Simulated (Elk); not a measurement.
# BeSe (F-43m): optical spectra by all-electron TDDFT kernels and BSE

Aim: the absorption spectrum of BeSe (F-43m) from independent particles, RPA, two TDDFT kernels and the Bethe-Salpeter equation.

Method: PBE with a scissors shift, linear response and BSE, all-electron APW+lo, in Elk 11.2.3 (patched build).

The database entry behind the starting cell differs from later determinations by our own check (about 1.3 % short), so it need not match the best structure at ambient conditions.

## 1. The structure

Symmetry: F-43m, No. 216, cubic system. Conventional cell: a = 5.070 Å, b = 5.070 Å, c = 5.070 Å, α = 90.00°, β = 90.00°, γ = 90.00°. Be has 4 Se at 2.20 Å nearest. Nearest to Se lie 4 Be at 2.20 Å. Farther neighbours and most contacts between anions are not listed.

The cell and positions come from the Crystallography Open Database and are kept as given unless a step says otherwise.

## 2. Ground state

Contents of elk.in:

```
tasks
  0

xctype
  20

rgkmax
  7.0

gmaxvr
  14.0

lmaxo
  7

lorbcnd
  .true.

tshift
  .false.

ngridk
  8 8 8

swidth
  0.0005

maxscl
  80

sppath
  './'

avec
  0.0000000000 4.7904557259 4.7904557259
  4.7904557259 -0.0000000000 4.7904557259
  4.7904557259 4.7904557259 -0.0000000000

atoms
  2
  'Be.in'
  1
  0.0000000000 0.0000000000 0.0000000000
  'Se.in'
  1
  0.2500000000 0.2500000000 0.2500000000
```

Run with:

```console
$ OMP_NUM_THREADS=8 elk > log
```

Numbers of over 12 decimals in the logs are rounded to 6 here.

Log:

```text
┌─────────────────────────┐
│ Elk code version 11.2.3 │
└─────────────────────────┘

All units are atomic (Hartree, Bohr, etc.)

┌─────────────────────────────────────────────────┐
│ Ground-state run starting from atomic densities │
└─────────────────────────────────────────────────┘

Lattice vectors :
   0.000000000       4.790455726       4.790455726
   4.790455726      -0.000000000       4.790455726
   4.790455726       4.790455726      -0.000000000

Reciprocal lattice vectors :
 -0.6558024608      0.6558024608      0.6558024608
  0.6558024608     -0.6558024608      0.6558024608
  0.6558024608      0.6558024608     -0.6558024608

Unit cell volume      :    219.8672213
Brillouin zone volume :    1.128181873

Muffin-tin inner radius fraction :   0.1000000000E-01

Nuclei treated as point charges

Species : 1 (Be)
 parameters loaded from : Be.in
 name : beryllium
 nuclear charge    :   -4.000000000
 electronic charge :    4.000000000
 atomic mass :    16428.20280
 muffin-tin radius :    1.756567009
 number of radial points in muffin-tin :    593
 inner part over the whole radius :   0.9903761512E-02
 number on inner part of muffin-tin    :    403
 approximate nuclear radius :   0.4290726161E-04
 number of mesh points to nuclear radius :    156
 atomic positions (lattice), magnetic fields (Cartesian) :
  1 :   0.00000000  0.00000000  0.00000000    0.00000000  0.00000000  0.00000000

Species : 2 (Se)
 parameters loaded from : Se.in
 name : selenium
 nuclear charge    :   -34.00000000
 electronic charge :    34.00000000
 atomic mass :    143935.2749
 muffin-tin radius :    2.342089345
 number of radial points in muffin-tin :    993
 inner part over the whole radius :   0.9889544465E-02
 number on inner part of muffin-tin    :    702
 approximate nuclear radius :   0.7785908700E-04
 number of mesh points to nuclear radius :    343
 atomic positions (lattice), magnetic fields (Cartesian) :
  1 :   0.25000000  0.25000000  0.25000000    0.00000000  0.00000000  0.00000000

Total number of atoms per unit cell :    2
Total muffin-tin volume :    76.51743492
 ratio of muffin-tin to unit cell volume :   0.3480165641

Spin treatment :
 spin-unpolarised

Number of Bravais lattice symmetries :   48
Number of crystal symmetries         :   24
Crystal has no inversion symmetry
Complex Hermitian eigensolver will be used

k-point grid :      8     8     8
k-point offset :    0.000000000       0.000000000       0.000000000
k-point set is reduced with full crystal symmetry group
Total number of k-points :       43

Muffin-tin radius times maximum |G+k| :    7.000000000
 using average radius
Maximum |G+k| for APW functions       :    3.415753552
Maximum (1/2)|G+k|²                   :    5.833686163
Maximum |G| for potential and density :    14.00000000
Constant for pseudocharge density :    8
 order of it for each species :   15  15
[...]
└──────────────────────────────┘

┌─────────────────┐
│ Loop number : 1 │
└─────────────────┘

Energies :
 Fermi                       :     0.73689688935175E-01
 sum of occupied eigenvalues :     -1417.4690604109
 electron kinetic            :      2502.8671107636
 core electron kinetic       :      2293.6033977743
 Coulomb                     :     -4857.2848517035
 Coulomb potential           :     -3798.3448670208
 nuclear-nuclear             :     -291.80861135974
 electron-nuclear            :     -5337.1832654415
 Hartree                     :      771.70702509770
 Madelung                    :     -2958.1124181931
 xc potential                :     -121.99130415372
 exchange                    :     -89.186058736716
 correlation                 :     -1.802351
 electron entropic           :    -0.97895847575327E-12
 total energy                :     -2445.4061508945

Density of states at Fermi energy :   0.1999988579E-06
 (states/Hartree/unit cell)

Estimated indirect band gap :   0.9366326382E-01
 from k-point 1 to k-point 27
Estimated direct band gap   :   0.1716508574
 at k-point 1

Charges :
 core                        :    20.00000000
 valence                     :    18.00000000
 interstitial                :    2.690734274
 muffin-tins (core leakage)
  species : 1 (Be)
   atom 1                    :    2.820952781     (  0.1434572081E-02)
  species : 2 (Se)
   atom 1                    :    32.48831295     (  0.8701192612E-04)
 total in muffin-tins        :    35.30926573
 total calculated charge     :    37.99835288
 total charge                :    38.00000000
 error                       :   0.1647118504E-02

[... loops left out ...]

┌──────────────────┐
│ Loop number : 15 │
└──────────────────┘

Energies :
 Fermi                       :     0.188571
 sum of occupied eigenvalues :     -1412.9826264518
 electron kinetic            :      2503.1209159824
 core electron kinetic       :      2293.3788414136
 Coulomb                     :     -4857.1912651139
 Coulomb potential           :     -3797.7367963049
 nuclear-nuclear             :     -291.80861135974
 electron-nuclear            :     -5337.5411165140
 Hartree                     :      772.15846275987
 Madelung                    :     -2958.3228669614
 xc potential                :     -118.36674612930
 exchange                    :     -89.190460992823
 correlation                 :     -1.803013
 electron entropic           :    -0.97895937860326E-12
 total energy                :     -2445.0638228726

Density of states at Fermi energy :   0.1999989006E-06
 (states/Hartree/unit cell)

Estimated indirect band gap :   0.9319757337E-01
 from k-point 1 to k-point 27
Estimated direct band gap   :   0.1726744896
 at k-point 1

Charges :
 core                        :    20.00000000
 valence                     :    18.00000000
 interstitial                :    2.689620037
 muffin-tins (core leakage)
  species : 1 (Be)
   atom 1                    :    2.759846157     (  0.1433628512E-02)
  species : 2 (Se)
   atom 1                    :    32.55053381     (  0.8671173189E-04)
 total in muffin-tins        :    35.31037996
 total calculated charge     :    37.99836441
 total charge                :    38.00000000
 error                       :   0.1635590519E-02

┌──────────────────────────────┐
│ Self-consistent loop stopped │
└──────────────────────────────┘

Warning : core states of species 1 leak from the muffin-tin :   0.1433628512E-02

Wrote STATE.OUT
```

Run time: 4.7 s. Hardware: 8 threads of Intel Xeon 6975P-C (Granite Rapids), shared host; peak memory 0.16 GiB.

Gap 2.54 eV, least direct gap 4.70 eV on this mesh.

## 3. TB09 potential

The TB09 potential is fitted to give wider gaps than a GGA at the cost of a density functional; the difference of the two least direct gaps sets the scissors shift.

Edit elk.in of step 2 so:

```diff
@@ -4,3 +4,3 @@
 xctype
-  20
+  100 208 12
 
@@ -28,3 +28,12 @@
 maxscl
-  80
+  35
+
+mixtype
+  3
+
+epspot
+  1.e-5
+
+epsengy
+  1.0
```

Run with:

```console
$ OMP_NUM_THREADS=8 elk > log
```

Log:

```text
┌─────────────────────────┐
│ Elk code version 11.2.3 │
└─────────────────────────┘

All units are atomic (Hartree, Bohr, etc.)

┌─────────────────────────────────────────────────┐
│ Ground-state run starting from atomic densities │
└─────────────────────────────────────────────────┘

Lattice vectors :
   0.000000000       4.790455726       4.790455726
   4.790455726      -0.000000000       4.790455726
   4.790455726       4.790455726      -0.000000000

Reciprocal lattice vectors :
 -0.6558024608      0.6558024608      0.6558024608
[...]
muffin-tins (core leakage)
  species : 1 (Be)
   atom 1                    :    2.699712895     (  0.1096344358E-02)
  species : 2 (Se)
   atom 1                    :    32.64482639     (  0.7973403711E-04)
 total in muffin-tins        :    35.34453929
 total calculated charge     :    37.99870231
 total charge                :    38.00000000
 error                       :   0.1297687514E-02

Tran-Blaha '09 constant c :    1.218068479

┌──────────────────────────────┐
│ Self-consistent loop stopped │
└──────────────────────────────┘

Warning : core states of species 1 leak from the muffin-tin :   0.1096344358E-02

Wrote STATE.OUT
[key lines of the parts left out:]
total energy                :     -2353.8959023957
```

The job ended after 17 s (8 threads; peak memory 0.21 GiB).

Gap 3.46 eV, least direct gap 5.81 eV on this mesh. The potential's own target was not met, but the gap had settled. The shift taken is 1.114 eV.

## 4. Shifted mesh for spectra

Spectra converge faster on a mesh shifted off the symmetry points, so the states are solved again there.

Edit elk.in of step 3 so:

```diff
@@ -4,3 +4,3 @@
 xctype
-  100 208 12
+  20
 
@@ -22,3 +22,3 @@
 ngridk
-  8 8 8
+  4 4 4
 
@@ -28,12 +28,9 @@
 maxscl
-  35
+  80
 
-mixtype
-  3
+vkloff
+  0.05 0.15 0.25
 
-epspot
-  1.e-5
-
-epsengy
-  1.0
+nempty
+  10
```

Run with:

```console
$ OMP_NUM_THREADS=8 elk > log
```

Log:

```text
┌─────────────────────────┐
│ Elk code version 11.2.3 │
└─────────────────────────┘

All units are atomic (Hartree, Bohr, etc.)

┌─────────────────────────────────────────────────┐
│ Ground-state run starting from atomic densities │
└─────────────────────────────────────────────────┘

Lattice vectors :
   0.000000000       4.790455726       4.790455726
   4.790455726      -0.000000000       4.790455726
   4.790455726       4.790455726      -0.000000000

Reciprocal lattice vectors :
 -0.6558024608      0.6558024608      0.6558024608
[...]
interstitial                :    2.684538358
 muffin-tins (core leakage)
  species : 1 (Be)
   atom 1                    :    2.759498196     (  0.1433184733E-02)
  species : 2 (Se)
   atom 1                    :    32.55596345     (  0.8676168956E-04)
 total in muffin-tins        :    35.31546164
 total calculated charge     :    37.99838967
 total charge                :    38.00000000
 error                       :   0.1610326679E-02

┌──────────────────────────────┐
│ Self-consistent loop stopped │
└──────────────────────────────┘

Warning : core states of species 1 leak from the muffin-tin :   0.1433184733E-02

Wrote STATE.OUT
[key lines of the parts left out:]
total energy                :     -2445.0623909807
```

The job ended after 5.8 s (8 threads; peak memory 0.15 GiB).

Gap 2.67 eV, least direct gap 4.79 eV on this mesh.

## 5. Independent particles

The simplest spectrum: a sum over transitions, no local fields.

Edit elk.in of step 4 so:

```diff
@@ -1,3 +1,4 @@
 tasks
-  0
+  120
+  121
 
@@ -24,8 +25,2 @@
 
-swidth
-  0.0005
-
-maxscl
-  80
-
 vkloff
@@ -35,2 +30,20 @@
   10
+
+swidth
+  0.00551
+
+scissor
+  0.04092
+
+gmaxrf
+  2.5
+
+wplot
+  296 100 0
+  0.0 0.5443
+
+optcomp
+  1 1
+  2 2
+  3 3
```

Run with:

```console
$ OMP_NUM_THREADS=8 elk > log
```

Log:

```text
┌─────────────────────────────────┐
│ Elk code version 11.2.3 started │
└─────────────────────────────────┘

Info(readinput): the functional depends on the density's gradient
 muffin-tin radial points multiplied by    2.00000
 (not where nrmtscf is given)

┌────────────────────┐
│ Current task : 120 │
└────────────────────┘
Info(checkmt): changed muffin-tin radius of species 1 (Be) from   1.8000 to   1.7566
Info(checkmt): changed muffin-tin radius of species 2 (Se) from   2.4000 to   2.3421

Info(genpmat): 1 of 64 k-points
Info(genpmat): 2 of 64 k-points
[... further progress lines ...]

Info(writepmat):
 momentum matrix elements written to file PMAT.OUT

┌────────────────────┐
│ Current task : 121 │
└────────────────────┘
Info(dielectric): 1 of 64 k-points
Info(dielectric): 2 of 64 k-points
[... further progress lines ...]

Info(dielectric):
 dielectric tensor written to EPSILON_ij.OUT
 optical conductivity written to SIGMA_ij.OUT
 for components
  i = 1, j = 1
  i = 2, j = 2
  i = 3, j = 3

┌──────────────────┐
│ Elk code stopped │
└──────────────────┘
```

Run time: 0.75 s. Hardware: 8 threads; peak memory 0.11 GiB; 2.6 s of CPU time.

ε(0) = 6.36, tallest peak 30.6 at 7.46 eV.

## 6. RPA with local fields

Local fields come in through the Hartree kernel.

Edit elk.in of step 5 so:

```diff
@@ -1,4 +1,3 @@
 tasks
-  120
-  121
+  320
 
@@ -38,3 +37,3 @@
 gmaxrf
-  2.5
+  1.5
 
@@ -48,2 +47,5 @@
   3 3
+
+fxctype
+  1
```

Run with:

```console
$ OMP_NUM_THREADS=8 elk > log
```

Log:

```text
┌─────────────────────────────────┐
│ Elk code version 11.2.3 started │
└─────────────────────────────────┘

Info(readinput): the functional depends on the density's gradient
 muffin-tin radial points multiplied by    2.00000
 (not where nrmtscf is given)

┌────────────────────┐
│ Current task : 320 │
└────────────────────┘
Info(checkmt): changed muffin-tin radius of species 1 (Be) from   1.8000 to   1.7566
Info(checkmt): changed muffin-tin radius of species 2 (Se) from   2.4000 to   2.3421
Info(tddftlr): 1 of 64 k-points
Info(tddftlr): 2 of 64 k-points
[... further progress lines ...]

Info(tddftlr):
 Dielectric tensor written to EPSILON_TDDFT_ij.OUT
 Inverse written to EPSINV_TDDFT_ij.OUT
 Macroscopic part written to EPSM_TDDFT_ij.OUT
 for components
  i = 1, j = 1
  i = 2, j = 2
  i = 3, j = 3

 Faraday angle parameters Δδ and Δβ written to FARADAY.OUT
 MOKE Kerr angle written to KERR_TDDFT.OUT
 Magnetic linear dichroism (MLD) spectrum written to MLD.OUT

 Note that the q-vector is zero and therefore the head of the
 tensor is a 3 × 3 matrix and the wings are 3 × ngrf matrices

┌──────────────────┐
│ Elk code stopped │
└──────────────────┘
```

The job ended after 1.4 s (8 threads; peak memory 0.1 GiB).

ε(0) = 5.75, tallest peak 24.3 at 7.51 eV.

## 7. Bootstrap kernel

The bootstrap kernel is long-ranged and tied to the screening, and can bind an exciton.

Edit elk.in of step 6 so:

```diff
@@ -49,3 +49,3 @@
 fxctype
-  1
+  210
```

Run with:

```console
$ OMP_NUM_THREADS=8 elk > log
```

Log:

```text
┌─────────────────────────────────┐
│ Elk code version 11.2.3 started │
└─────────────────────────────────┘

Info(readinput): the functional depends on the density's gradient
 muffin-tin radial points multiplied by    2.00000
 (not where nrmtscf is given)

┌────────────────────┐
│ Current task : 320 │
└────────────────────┘
Info(checkmt): changed muffin-tin radius of species 1 (Be) from   1.8000 to   1.7566
Info(checkmt): changed muffin-tin radius of species 2 (Se) from   2.4000 to   2.3421
Info(tddftlr): 1 of 64 k-points
Info(tddftlr): 2 of 64 k-points
[... further progress lines ...]
Info(tddftlr): done 10 bootstrap iterations
 head of matrix v⁻¹⸍² f_xc v⁻¹⸍² :   0.1350940045
  multiplied by -4π gives α :   -1.697641329

Info(tddftlr):
 Dielectric tensor written to EPSILON_TDDFT_ij.OUT
 Inverse written to EPSINV_TDDFT_ij.OUT
 Macroscopic part written to EPSM_TDDFT_ij.OUT
 for components
  i = 1, j = 1
  i = 2, j = 2
  i = 3, j = 3

 Faraday angle parameters Δδ and Δβ written to FARADAY.OUT
 MOKE Kerr angle written to KERR_TDDFT.OUT
 Magnetic linear dichroism (MLD) spectrum written to MLD.OUT

 Note that the q-vector is zero and therefore the head of the
 tensor is a 3 × 3 matrix and the wings are 3 × ngrf matrices

┌──────────────────┐
│ Elk code stopped │
└──────────────────┘
```

Wall time 1.4 s (8 threads); peak memory 0.09 GiB.

ε(0) = 6.43, tallest peak 29.8 at 6.45 eV.

## 8. Adiabatic LDA kernel

A local kernel lacks the 1/q² term that binds excitons in a solid.

Edit elk.in of step 7 so:

```diff
@@ -49,3 +49,3 @@
 fxctype
-  210
+  3
```

Run with:

```console
$ OMP_NUM_THREADS=8 elk > log
```

Log:

```text
┌─────────────────────────────────┐
│ Elk code version 11.2.3 started │
└─────────────────────────────────┘

Info(readinput): the functional depends on the density's gradient
 muffin-tin radial points multiplied by    2.00000
 (not where nrmtscf is given)

┌────────────────────┐
│ Current task : 320 │
└────────────────────┘
Info(checkmt): changed muffin-tin radius of species 1 (Be) from   1.8000 to   1.7566
Info(checkmt): changed muffin-tin radius of species 2 (Se) from   2.4000 to   2.3421
Info(tddftlr): 1 of 64 k-points
Info(tddftlr): 2 of 64 k-points
[... further progress lines ...]

Info(tddftlr):
 Dielectric tensor written to EPSILON_TDDFT_ij.OUT
 Inverse written to EPSINV_TDDFT_ij.OUT
 Macroscopic part written to EPSM_TDDFT_ij.OUT
 for components
  i = 1, j = 1
  i = 2, j = 2
  i = 3, j = 3

 Faraday angle parameters Δδ and Δβ written to FARADAY.OUT
 MOKE Kerr angle written to KERR_TDDFT.OUT
 Magnetic linear dichroism (MLD) spectrum written to MLD.OUT

 Note that the q-vector is zero and therefore the head of the
 tensor is a 3 × 3 matrix and the wings are 3 × ngrf matrices

┌──────────────────┐
│ Elk code stopped │
└──────────────────┘
```

Run time: 1.6 s. Hardware: 8 threads; peak memory 0.09 GiB; 8.1 s of CPU time.

ε(0) = 5.89, tallest peak 25.6 at 7.51 eV.

## 9. Inverse dielectric matrix

The static inverse dielectric matrix screens the electron-hole attraction in the next steps.

Edit elk.in of step 8 so:

```diff
@@ -1,3 +1,3 @@
 tasks
-  320
+  180
 
@@ -37,3 +37,3 @@
 gmaxrf
-  1.5
+  2.5
 
@@ -47,5 +47,2 @@
   3 3
-
-fxctype
-  3
```

Run with:

```console
$ OMP_NUM_THREADS=8 elk > log
```

Log:

```text
┌─────────────────────────────────┐
│ Elk code version 11.2.3 started │
└─────────────────────────────────┘

Info(readinput): the functional depends on the density's gradient
 muffin-tin radial points multiplied by    2.00000
 (not where nrmtscf is given)

┌────────────────────┐
│ Current task : 180 │
└────────────────────┘
Info(checkmt): changed muffin-tin radius of species 1 (Be) from   1.8000 to   1.7566
Info(checkmt): changed muffin-tin radius of species 2 (Se) from   2.4000 to   2.3421

Info(epsinv): 1 of 10 q-points
Info(epsinv): 2 of 10 q-points
[... further progress lines ...]

Info(writeepsinv):
 inverse RPA dielectric function, ϵ⁻¹(G,G',q,w), written to EPSINV.OUT

┌──────────────────┐
│ Elk code stopped │
└──────────────────┘
```

Run time: 14 s. Hardware: 8 threads; peak memory 0.11 GiB; 92 s of CPU time.

[end of part 1 of 2]

[Paths, hosts, dates, memory and timing lines, banners, echoed tables and standing remarks are left out of the program output.]

[Logs are printed without paths, hosts, clocks, repeated set-up lines and the standing remarks that a program may print on its own settings, such as how far it seeks lower states.]

[Runs of the session that timed out or met a known fault of the program may be left out.]

[Hosts, paths, dates, database ids (printed as entryN), source tags and the programs' standing remarks are cut or masked in the printed files.]
